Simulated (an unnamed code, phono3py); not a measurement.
# Heat carried by phonons in SrO (Fm-3m)

Wanted: κ(T), lifetimes and mean free paths for SrO.

What experiment has found for this phase:
- thermal conductivity 12 W/m/K near room temperature (given in “Combining the AFLOW GIBBS and Elastic Libraries to efficiently and robustly screen thermo-mechanical properties of solids”, 2017, arXiv:1611.05714)
- thermal conductivity 12 W/m/K near room temperature (given in “Predicting the lattice thermal conductivity of solids by solving the Boltzmann transport equation: AFLOW - AAPL an automated, accurate and efficient framework”, 2017, arXiv:1611.05481)

Calculated with the unnamed code; DFT LDA, scalar-relativistic, plane waves, PAW.

The database entry behind the starting cell differs from later determinations by our own check (about 0.5 % short), so it need not match the best structure at ambient conditions.

**1. The starting structure**

It takes space group Fm-3m (No. 225, cubic). The conventional cell has a = 5.133 Å, b = 5.133 Å, c = 5.133 Å, α = 90.00°, β = 90.00°, γ = 90.00°. Nearest to Sr lie 6 O at 2.57 Å. O has 6 Sr at 2.57 Å nearest. Farther neighbours and most contacts between anions are not listed.

**2. Probe on a coarse mesh**

A cheap single point shows whether the cell is a metal or an insulator and how far it is from rest; that sets the k-mesh and the occupations of what follows.

Input file input.yaml:

```yaml
crystal:
  lattice:
    - [0.0, 2.5663, 2.5663]
    - [2.5663, 0.0, 2.5663]
    - [2.5663, 2.5663, 0.0]
  atoms:
    - { symbol: Sr, position: [0.5, 0.5, 0.5] }
    - { symbol: O, position: [0.0, 0.0, 0.0] }
kpoints:
  mp_grid: { grid: [6, 6, 6] }
hamiltonian:
  xc: lda
scf:
  occupations: { method: gaussian, width: 0.1 }
output:
  forces: true
  stress: true
  eigenvalues: true
```

The run is started by

```console
dft run input.yaml --threads 4 --pin off --max-ram 16384MiB --backend cpu --events-out ev --progress --plain --runs-dir out
```

Numbers of over 12 decimals in the logs are rounded to 6 here.

The log of the run:

```text
Engine: dft, aarch64-unknown-linux-gnu
Pseudopotentials: kind: paw
Pseudopotential: Sr, paw, valence charge 10, recommended cutoff 420 eV (normal), Sr.paw
Pseudopotential: O, paw, valence charge 6, recommended cutoff 420 eV (normal), O.paw
Functional definition: SPW92
  exchange = slater_x
  correlation = pw_c
Crystal: 2 atoms, lattice volume = 33.803 Å³
Basis set: ecut = 420 eV, 645 PW (Γ)
Bands: 12, of which v1, the nominal top of the filled ones, is band 8 counted from 1 (7 counted from 0)
Symmetry: 48 space group operations
Space group: Fm-3m (ITA 225), of the structure as read, at distance tolerance 3.2e-5 Å
k-points: 16 of 216
Non-local potential: Sr, projectors of the file, l = 0: 3, l = 1: 2, l = 2: 2
Non-local potential: O, projectors of the file, l = 0: 2, l = 1: 2, l = 2: 1
PAW form: soft (Blöchl's): semilocal exchange-correlation on the pseudo side does not see the compensation charge
PAW frozen core: Sr, regenerated for the run's functional, and the local potential with it (the file was generated under x = pbe(κ = 0.804, μ = 0.219515), c = pbe(β = 0.066725))
PAW frozen core: O, regenerated for the run's functional, and the local potential with it (the file was generated under x = pbe(κ = 0.804, μ = 0.219515), c = pbe(β = 0.066725))
PAW one-centre angular grid: Sr, 110 points (default); XC on 64 Gauss nodes
PAW one-centre angular grid: O, 110 points (default); XC on 64 Gauss nodes
Initial density: superposition of atomic densities (neutral atoms: chi_scale 0, normalization atom), corrected by the library's trained network
Initial wavefunctions: pseudopotential atomic-orbital guess
Functional: x = slater, c = lda
SCF iter   1: F=—  HF=-4002.832538 eV  |F-HF|=—  |Δ(HF+E_count)|=         —  Δρ=1.63e-2  dr2=9.17e-2  ethr=1.77e-3  ⟨swp⟩=7.6  Hψ=1459  notcnv=0
preconditioner: auto → none  [insulator: Δε(μ)=2.871 eV  Ē_g=15.921 eV  σ=0.100 eV  W_gap=1.00  n_scr=8 (ndim 8)  ℏωp=23.9 eV  f_vac=0.000  D(μ)=0.00/eV (n_scr^D=0)  ε∞_Penn≈3.3]
SCF iter   2: F=—  HF=-4002.813197 eV  |F-HF|=—  |Δ(HF+E_count)|=   1.93e-2  Δρ=3.37e-3  dr2=3.65e-3  ethr=5.73e-4  ⟨swp⟩=1.9  Hψ=354  notcnv=0
SCF iter   3: F=—  HF=-4002.812385 eV  |F-HF|=—  |Δ(HF+E_count)|=   8.13e-4  Δρ=9.21e-4  dr2=1.61e-4  ethr=2.28e-5  ⟨swp⟩=2.0  Hψ=225  notcnv=0
SCF iter   4: F=—  HF=-4002.812338 eV  |F-HF|=—  |Δ(HF+E_count)|=   4.64e-5  Δρ=4.12e-5  dr2=2.46e-7  ethr=1.01e-6  ⟨swp⟩=2.1  Hψ=249  notcnv=0
SCF iter   5: F=—  HF=-4002.812339 eV  |F-HF|=—  |Δ(HF+E_count)|=   8.48e-7  Δρ=9.13e-6  dr2=6.27e-9  ethr=1.53e-9  ⟨swp⟩=2.6  Hψ=342  notcnv=0
SCF iter   6: F=-4002.812339 eV  HF=-4002.812339 eV  |F-HF|=4.11e-10  |Δ(HF+E_count)|=   1.87e-9  Δρ=1.71e-6  dr2=5.46e-10  ethr=3.92e-11  ⟨swp⟩=2.6  Hψ=733  notcnv=0
SCF 1 converged in 6 iterations: F = -4002.812339 eV  dr2 = 5.46e-10
  greatest PAW one-centre occupation: 0.987 electrons in one spin orbital (limit 2), on the Sr atom at site 0 (counted from 0), in its partial waves of l = 0
SCF converged after 6 iterations
Free energy (F): -4002.812339 eV
Harris-Foulkes:  -4002.812339 eV  (|F-HF|=4.11e-10)
Internal energy: -4002.812339 eV  (E = F + TS)
E sigma→0 (E₀):  -4002.812339 eV
Fermi energy:    9.155882 eV
--- Per-component energies (eV) ---
  E_band       = -61.441099
  E_kinetic    = 421.540187
  E_local      = -864.102316  (includes V_loc(G=0)·N_el)
  E_nonlocal   = 256.145661
  E_hartree    = 231.039673
  E_xc         = -245.894512
  E_vxc        = -257.399910  (∫ρ·V_xc dr)
  E_paw        = -2743.817332  (= ΣΔE_a)
  E_vpaw       = -79.706474  (= ΣTr[D̂ρ^β])
  E_aug_tail   = 0.002463  (compensation charges beyond the density's cutoff)
  E_ewald      = -1058.117221
  E_core_change = 0.391057  (= ΣΔE_core)
  E_smearing   = -0.000000  (= −TS)
  E_closure    = -0.000000  (closes the sum)
  Σ components = -4002.812339   (vs F -4002.812339, Δ=0.00e0)
--- Forces (eV/Å), atoms counted from 1 ---
  atom   1  Sr    -0.00000000     0.00000000    -0.00000000
  atom   2  O     -0.00000000     0.00000000     0.00000000
  max |Σ_I F_I| component: 2.83e-30 eV/Å
--- Stress (GPa, compression-positive) ---
       -3.829537      -0.000000      -0.000000
        0.000000      -3.829537      -0.000000
        0.000000       0.000000      -3.829537
  P = ⅓ Tr σ = -3.8295 GPa (-38.295 kbar)
--- Band table (eV; the first three rows and the last of 16) ---
  k-point 0: bands = [... 4 lower, -6.1477, 7.5790, 7.5790, 7.5790, 11.4273, 13.7575, 13.7575, 13.7575]
  k-point 1: bands = [... 4 lower, -5.6282, 6.8305, 7.2494, 7.2494, 12.5989, 13.5228, 14.2981, 14.2981]
  k-point 2: bands = [... 4 lower, -5.0779, 5.7797, 6.6857, 6.6857, 13.7039, 14.7260, 15.6225, 15.6225]
  k-point 15: bands = [... 4 lower, -5.7065, 6.6867, 7.1489, 7.2582, 12.1320, 15.0904, 16.1095, 18.7037]
```

Elapsed: 0.32 s, on 4 threads of Arm Neoverse V1, shared host; peak memory 0.25 GiB.

In the SCF lines HF is the Harris–Foulkes energy and dr2 the Hartree energy of the density residual, in eV; the loop may stop once dr2 is under the threshold and the program's other checks hold. Hψ counts applications of the Hamiltonian.

A gap read on the k-mesh alone can miss the band edges.

This step gave:

| Item | Value |
| --- | --- |
| pressure | -3.830 GPa |
| gap on the k-mesh | 3.154 eV |
| volume per atom | 16.90 Å³ |

The start is under -3.8 GPa at this level and looks like an insulator or semiconductor on this mesh.

**3. Relaxation**

The vibrations must be taken about the equilibrium of this functional, not about the starting cell, so the structure is relaxed.

input.yaml, the sections that differ from step 2:

```yaml
kpoints:
  mp_grid: { grid: [8, 8, 8] }
scf:
  occupations: { method: gaussian, width: 0.02 }
output:
  forces: true
  stress: true
  eigenvalues: true
  write_density: true
  write_potential: true
  elf: true
  volumetric_format: npy
relax:
  adjacent_minimum: "off"
  f_tol: 0.005
  max_steps: 80
  cell: { stress_tol: 0.05 }
# crystal, hamiltonian: as in step 2
```

The log of the run:

```text
[...]
Crystal: 2 atoms, lattice volume = 33.803 Å³
Basis set: ecut = 420 eV, 645 PW (Γ)
Bands: 12, of which v1, the nominal top of the filled ones, is band 8 counted from 1 (7 counted from 0)
Symmetry: 48 space group operations
[...]
k-points: 29 of 512
[...]
SCF iter   1: F=—  HF=-4002.832240 eV  |F-HF|=—  |Δ(HF+E_count)|=         —  Δρ=1.63e-2  dr2=9.16e-2  ethr=1.77e-3  ⟨swp⟩=8.8  Hψ=2766  notcnv=0
[...]
SCF iter   6: F=-4002.812519 eV  HF=-4002.812519 eV  |F-HF|=2.13e-10  |Δ(HF+E_count)|=   2.07e-9  Δρ=1.57e-6  dr2=5.46e-10  ethr=1.79e-10  ⟨swp⟩=6.7  Hψ=2160  notcnv=0
SCF 1 converged in 6 iterations: F = -4002.812519 eV  dr2 = 5.46e-10
[...]
relax step   1: F+E_penalty+E_count = -4002.81251889 eV  Δ(F+E_penalty+E_count) = +0.000e0 eV  max|allowed force component| = 6.147e-30 eV/Å  Δτ_max = 0.0000 Å  P = -3.830 GPa  Ω = 33.803 Å³  (6 SCF iters, dr2 threshold 1.00e-7 eV, accepted)
Crystal: 2 atoms, lattice volume = 31.193 Å³
Basis set: ecut = 420 eV, 609 PW (Γ)
[...]
iter 1 solved again at ethr=1.91e-5 eV; its pass at ethr=3.10e-3 eV (dr2=3.05e-3 eV) is discarded
[...]
SCF iter   6: F=-4002.817285 eV  HF=-4002.817285 eV  |F-HF|=5.91e-12  |Δ(HF+E_count)|=  3.86e-10  Δρ=7.34e-7  dr2=5.87e-11  ethr=2.56e-11  ⟨swp⟩=6.3  Hψ=1973  notcnv=0
SCF 2 converged in 6 iterations: F = -4002.817285 eV  dr2 = 5.87e-11
relax step   2: F+E_penalty+E_count = -4002.81728473 eV  Δ(F+E_penalty+E_count) = -4.766e-3 eV  max|allowed force component| = 5.160e-30 eV/Å  Δτ_max = 0.0000 Å  P = +4.905 GPa  Ω = 31.193 Å³  energy of the carried Pulay correction = +8.614e-3 eV  (6 SCF iters, dr2 threshold 2.00e-7 eV, rejected (line search))
Crystal: 2 atoms, lattice volume = 32.607 Å³
[...]
SCF iter   7: F=-4002.832110 eV  HF=-4002.832110 eV  |F-HF|=0.00e0  |Δ(HF+E_count)|=  2.73e-12  Δρ=3.31e-8  dr2=9.54e-14  ethr=1.00e-12  ⟨swp⟩=6.4  Hψ=1508  notcnv=0
SCF 3 converged in 7 iterations: F = -4002.832110 eV  dr2 = 9.54e-14
relax step   3: F+E_penalty+E_count = -4002.83211007 eV  Δ(F+E_penalty+E_count) = -1.959e-2 eV  max|allowed force component| = 4.996e-30 eV/Å  Δτ_max = 0.0000 Å  P = -0.272 GPa  Ω = 32.607 Å³  energy of the carried Pulay correction = +3.864e-3 eV  (7 SCF iters, accepted)
[...]
relax step   4: F+E_penalty+E_count = -4002.83244585 eV  Δ(F+E_penalty+E_count) = -3.358e-4 eV  max|allowed force component| = 1.870e-29 eV/Å  Δτ_max = 0.0000 Å  P = -0.007 GPa  Ω = 32.526 Å³  energy of the carried Pulay correction = +4.130e-3 eV  (6 SCF iters, dr2 threshold 1.84e-7 eV, accepted)
[...]
relax step   5: F+E_penalty+E_count = -4002.82899039 eV  Δ(F+E_penalty+E_count) = +3.455e-3 eV  max|allowed force component| = 1.617e-29 eV/Å  Δτ_max = 0.0000 Å  P = -0.178 GPa  Ω = 32.526 Å³  stress off target by 1.78e-1 GPa  SCF on the basis re-selected at this cell (its energy is not comparable with the rows above)  (6 SCF iters)
[...]
relax step   6: F+E_penalty+E_count = -4002.82919421 eV  Δ(F+E_penalty+E_count) = -2.038e-4 eV  max|allowed force component| = 4.470e-30 eV/Å  Δτ_max = 0.0000 Å  P = -0.005 GPa  Ω = 32.473 Å³  energy of the carried Pulay correction = +1.735e-4 eV  (6 SCF iters, accepted)
[...]
SCF iter   1: F=—  HF=-4002.828928 eV  |F-HF|=—  |Δ(HF+E_count)|=         —  Δρ=2.19e-5  dr2=2.90e-8  ethr=1.02e-6  ⟨swp⟩=3.2  Hψ=3730  notcnv=0
eigensolver tolerance schedule: the retry pair's looser diagonalisation over-reported the residual by 5654.85 of it (diagonalisation noise at an unbounded share of the residual, at the tolerance the schedule requests for it); recorded, not acted on — ethr = c·dr2/N_el stays at c = 1.0e-1
SCF iter   2: F=—  HF=-4002.828923 eV  |F-HF|=—  |Δ(HF+E_count)|=   5.48e-6  Δρ=9.12e-6  dr2=5.01e-9  ethr=1.81e-10  ⟨swp⟩=2.9  Hψ=772  notcnv=0
[...]
SCF iter   8: F=-4002.828923 eV  HF=-4002.828923 eV  |F-HF|=9.09e-13  |Δ(HF+E_count)|=  9.09e-13  Δρ=4.49e-10  dr2=7.65e-17  ethr=1.00e-12  ⟨swp⟩=3.1  Hψ=1161  notcnv=0
SCF 7 converged in 8 iterations: F = -4002.828923 eV  dr2 = 7.65e-17
relax step   7: F+E_penalty+E_count = -4002.82892287 eV  Δ(F+E_penalty+E_count) = +2.713e-4 eV  max|allowed force component| = 3.599e-30 eV/Å  Δτ_max = 0.0000 Å  P = -0.010 GPa  Ω = 32.473 Å³  stress off target by 1.03e-2 GPa  SCF on the basis re-selected at this cell (its energy is not comparable with the rows above)  (8 SCF iters)
[...]
SCF converged after 8 iterations
Free energy (F): -4002.828923 eV
[...]
Internal energy: -4002.828923 eV  (E = F + TS)
E sigma→0 (E₀):  -4002.828923 eV
Fermi energy:    9.594440 eV
[...]
--- Stress (GPa, compression-positive) ---
       -0.010298      -0.000000       0.000000
       -0.000000      -0.010298      -0.000000
        0.000000      -0.000000      -0.010298
  P = ⅓ Tr σ = -0.0103 GPa (-0.103 kbar)
--- Band table (eV; the first three rows and the last of 29) ---
  k-point 0: bands = [... 4 lower, -5.5127, 8.0330, 8.0330, 8.0330, 12.1756, 14.2976, 14.2976, 14.2976]
  k-point 1: bands = [... 4 lower, -5.1716, 7.5528, 7.8194, 7.8194, 12.9008, 14.1197, 14.6208, 14.6208]
  k-point 2: bands = [... 4 lower, -4.6774, 6.6773, 7.3621, 7.3621, 14.0658, 14.4634, 15.5049, 15.5049]
  k-point 28: bands = [... 4 lower, -4.8874, 6.8319, 7.6664, 7.6664, 14.0791, 14.0791, 17.0504, 19.6506]
--- Relaxed structure (5 steps of the walk, 4 accepted, 2 SCFs on fresh bases) ---
  F+E_penalty+E_count = -4002.82892287 eV   max|allowed force component| = 3.599e-30 eV/Å   (the final SCF, on the basis selected at the relaxed cell)
  cell:  # Å, volume = 32.4730 Å³
    - [0, 2.532197, 2.532197]
    - [2.532197, 0, 2.532197]
    - [2.532197, 2.532197, 0]
  atoms:
    - { symbol: Sr, position: [0.5, 0.5, 0.5] }
    - { symbol: O, position: [0, 0, 0] }
```

Run time: 2.3 s. Hardware: 4 threads; peak memory 0.28 GiB.

Relaxation path:

| step | energy less that of the first step (eV) | largest force component (eV/Å) | pressure (GPa) | volume (Å³) |
| --- | --- | --- | --- | --- |
| 1 | 0.0000 | 0.0000 | -3.83 | 33.80 |
| 2 | -0.0048 | 0.0000 | 4.90 | 31.19 |
| 3 | -0.0196 | 0.0000 | -0.27 | 32.61 |
| 4 | -0.0199 | 0.0000 | -0.01 | 32.53 |
| 5* | -0.0165 | 0.0000 | -0.18 | 32.53 |
| 6 | -0.0167 | 0.0000 | 0.00 | 32.47 |
| 7* | -0.0164 | 0.0000 | -0.01 | 32.47 |

Relaxation steps marked * repeat the geometry before them on a plane-wave basis chosen anew for their cell, so energy and pressure can jump there. Relaxation step 2 was tried and not accepted.

The run keeps the 48 symmetry operations that it works with, so distortions that break them were not tested.

| conventional cell, symmetrised | before | after | change |
| --- | --- | --- | --- |
| a (Å) | 5.133 | 5.064 | -1.3 % |
| b (Å) | 5.133 | 5.064 | -1.3 % |
| c (Å) | 5.133 | 5.064 | -1.3 % |
| volume (Å³/atom) | 16.90 | 16.24 | -3.9 % |

Final coordinates:

```cif
data_structure
_symmetry_space_group_name_H-M 'P 1'
_symmetry_Int_Tables_number 1
_cell_length_a 3.5811
_cell_length_b 3.5811
_cell_length_c 3.5811
_cell_angle_alpha 60.000
_cell_angle_beta 60.000
_cell_angle_gamma 60.000
_cell_volume 32.47
loop_
_atom_site_label
_atom_site_type_symbol
_atom_site_fract_x
_atom_site_fract_y
_atom_site_fract_z
_atom_site_occupancy
Sr1 Sr 0.50000 0.50000 0.50000 1
O2 O 0.00000 0.00000 0.00000 1
```

This step gave:

```
pressure          : -0.01030 GPa
gap on the k-mesh : 3.123 eV
volume per atom   : 16.24 Å³
```

Valence density in the ac plane of the conventional cell at fractional y = 0.000, with atoms of Sr and O within 0.2 Å of it. It is the smooth field of the valence electrons, not physical close to the nuclei.

Values in e/Å³, 14 rows by 14 columns, each cell a mean:
```
5.5 2.7 0.7 0.3 0.6 1.9 2.5 2.3 2.4 1.1 0.3 0.4 1.4 4.4
1.7 0.9 0.3 0.2 0.3 1.0 1.9 2.1 1.4 0.5 0.2 0.2 0.6 1.4
0.4 0.3 0.1 0.1 0.1 0.3 0.6 0.7 0.4 0.2 0.1 0.1 0.2 0.4
0.3 0.2 0.1 0.1 0.1 0.2 0.3 0.3 0.2 0.1 0.1 0.1 0.2 0.3
1.3 0.8 0.3 0.1 0.1 0.3 0.7 0.8 0.5 0.2 0.1 0.2 0.5 1.1
2.5 2.0 0.8 0.2 0.3 0.9 2.7 3.4 1.6 0.5 0.2 0.4 1.4 2.4
1.7 2.5 1.3 0.3 0.4 1.7 5.5 6.8 3.4 0.8 0.3 0.7 2.1 2.3
2.3 2.4 1.1 0.3 0.4 1.4 4.4 5.5 2.7 0.7 0.3 0.6 1.9 2.5
2.1 1.4 0.5 0.2 0.2 0.6 1.4 1.7 0.9 0.3 0.2 0.3 1.0 1.9
0.7 0.4 0.2 0.1 0.1 0.2 0.4 0.4 0.3 0.1 0.1 0.1 0.3 0.6
0.3 0.2 0.1 0.1 0.1 0.2 0.3 0.3 0.2 0.1 0.1 0.1 0.2 0.3
0.8 0.5 0.2 0.1 0.2 0.5 1.1 1.3 0.8 0.3 0.1 0.1 0.3 0.7
3.4 1.6 0.5 0.2 0.4 1.4 2.4 2.5 2.0 0.8 0.2 0.3 0.9 2.7
6.8 3.4 0.8 0.3 0.7 2.1 2.3 1.7 2.5 1.3 0.3 0.4 1.7 5.5
```
Columns run along a (5.1 Å), rows up along c (5.1 Å), edges of the conventional cell, whose origin can differ from the input's. Atoms in or near the plane, at fractional coordinates: Sr at (0.50, 0.00), Sr at (0.00, 0.50), O at (0.00, 0.00), O at (0.50, 0.50).

ELF in the ac plane of the conventional cell at fractional y = 0.000, with atoms of Sr and O within 0.2 Å of it. It is the smooth field of the valence electrons, not physical close to the nuclei.

Ten even steps from '0' (0.04) to '9' (0.81), each cell a mean:
```
79725964982498
99613899961389
54200356410134
21000122100012
97402678740168
89714999971499
18925975982694
49824987972596
99613899961389
64101345420035
21000122100012
87401689740267
99714998971499
59826941892597
```
Columns run along a (5.1 Å), rows up along c (5.1 Å), edges of the conventional cell, whose origin can differ from the input's. Atoms in or near the plane, at fractional coordinates: Sr at (0.50, 0.00), Sr at (0.00, 0.50), O at (0.00, 0.00), O at (0.50, 0.50).

Electrostatic potential energy in the ac plane of the conventional cell at fractional y = 0.000, with atoms of Sr and O within 0.2 Å of it. With pseudopotentials it is smooth inside the atoms' cores, unlike the true potential.

Values in eV, 14 rows by 14 columns, each cell a mean:
```
 -36  -17    9    9   -1  -44 -111 -120  -79  -15    6   11   -2  -29
  -7    6   12   10    4  -12  -44  -54  -26   -1    8   12   11   -2
  11   12   12   11    8    4   -1   -3    2    7   10   12   12   11
   5    7    9   11   11   10    9    9   10   11   11   10    8    6
 -20   -7    4    9   12   12    9    7   11   12   11    7   -1  -15
 -93  -51   -7    7   12    6  -17  -22   -5   11   10    2  -26  -79
-123  -93  -20    5   11   -7  -36  -44  -22    7    9   -3  -54 -120
-120  -79  -15    6   11   -2  -29  -36  -17    9    9   -1  -44 -111
 -54  -26   -1    8   12   11   -2   -7    6   12   10    4  -12  -44
  -3    2    7   10   12   12   11   11   12   12   11    8    4   -1
   9   10   11   11   10    8    6    5    7    9   11   11   10    9
   7   11   12   11    7   -1  -15  -20   -7    4    9   12   12    9
 -22   -5   11   10    2  -26  -79  -93  -51   -7    7   12    6  -17
 -44  -22    7    9   -3  -54 -120 -123  -93  -20    5   11   -7  -36
```
Columns run along a (5.1 Å; values clipped at the 3rd and 97th percentile), rows up along c (5.1 Å), edges of the conventional cell, whose origin can differ from the input's. Atoms in or near the plane, at fractional coordinates: Sr at (0.50, 0.00), Sr at (0.00, 0.50), O at (0.00, 0.00), O at (0.50, 0.50).

The relaxation ends with a pressure of -0.01 GPa.

**4. Relaxing to small residual forces and stress**

The relaxation is repeated with tighter thresholds on force and stress, since phonons are sensitive to what is left; a change of mesh or smearing in the input moves the cell too.

Input file input.yaml:

```yaml
crystal:
  lattice:
    - [0.0, 2.5321974968, 2.5321974968]
    - [2.5321974968, 0.0, 2.5321974968]
    - [2.5321974968, 2.5321974968, 0.0]
  atoms:
    - { symbol: Sr, position: [0.5, 0.5, 0.5] }
    - { symbol: O, position: [0.0, 0.0, 0.0] }
kpoints:
  mp_grid: { grid: [9, 9, 9] }
hamiltonian:
  xc: lda
scf:
  occupations: { method: fixed }
output:
  forces: true
  stress: true
  eigenvalues: true
relax:
  adjacent_minimum: "off"
  f_tol: 0.001
  max_steps: 60
  cell: { stress_tol: 0.01 }
```

The log of the run:

```text
[...]
Crystal: 2 atoms, lattice volume = 32.473 Å³
Basis set: ecut = 420 eV, 609 PW (Γ)
Bands: 12, of which v1, the nominal top of the filled ones, is band 8 counted from 1 (7 counted from 0)
Symmetry: 48 space group operations
[...]
k-points: 35 of 729
[...]
k-point 34: bands = [... 4 lower, -4.8859, 6.8228, 7.5495, 7.6771, 13.6043, 14.6877, 17.1001, 19.3319]
--- Relaxed structure (3 steps of the walk, 3 accepted, 1 SCFs on fresh bases) ---
[...]
cell:  # Å, volume = 32.4702 Å³
    - [0, 2.532123, 2.532123]
    - [2.532123, 0, 2.532123]
    - [2.532123, 2.532123, 0]
  atoms:
    - { symbol: Sr, position: [0.5, 0.5, 0.5] }
    - { symbol: O, position: [0, 0, 0] }
[key lines of the parts left out:]
SCF converged after 6 iterations
Free energy (F): -4002.829073 eV
Fermi energy:    8.033993 eV
P = ⅓ Tr σ = -0.0001 GPa (-0.001 kbar)
```

Run time: 1.2 s. Hardware: 4 threads; peak memory 0.28 GiB.

Little changed from the start: no atom moved by 0.005 Å and no cell edge by 0.1 %.

This step gave:

```
pressure          : -5.51e-5 GPa
gap on the k-mesh : 3.183 eV
```

The residual pressure is -5.5e-5 GPa, small enough for phonons.

(Part 1 of 3 ends here.)

[Logs are printed without paths, hosts, clocks, repeated set-up lines and the standing remarks that a program may print on its own settings, such as how far it seeks lower states.]

[Hosts, paths, dates, database ids (printed as entryN), source tags and the programs' standing remarks are cut or masked in the printed files.]

[A step with changed settings may run another functional than the one named; its input shows which.]
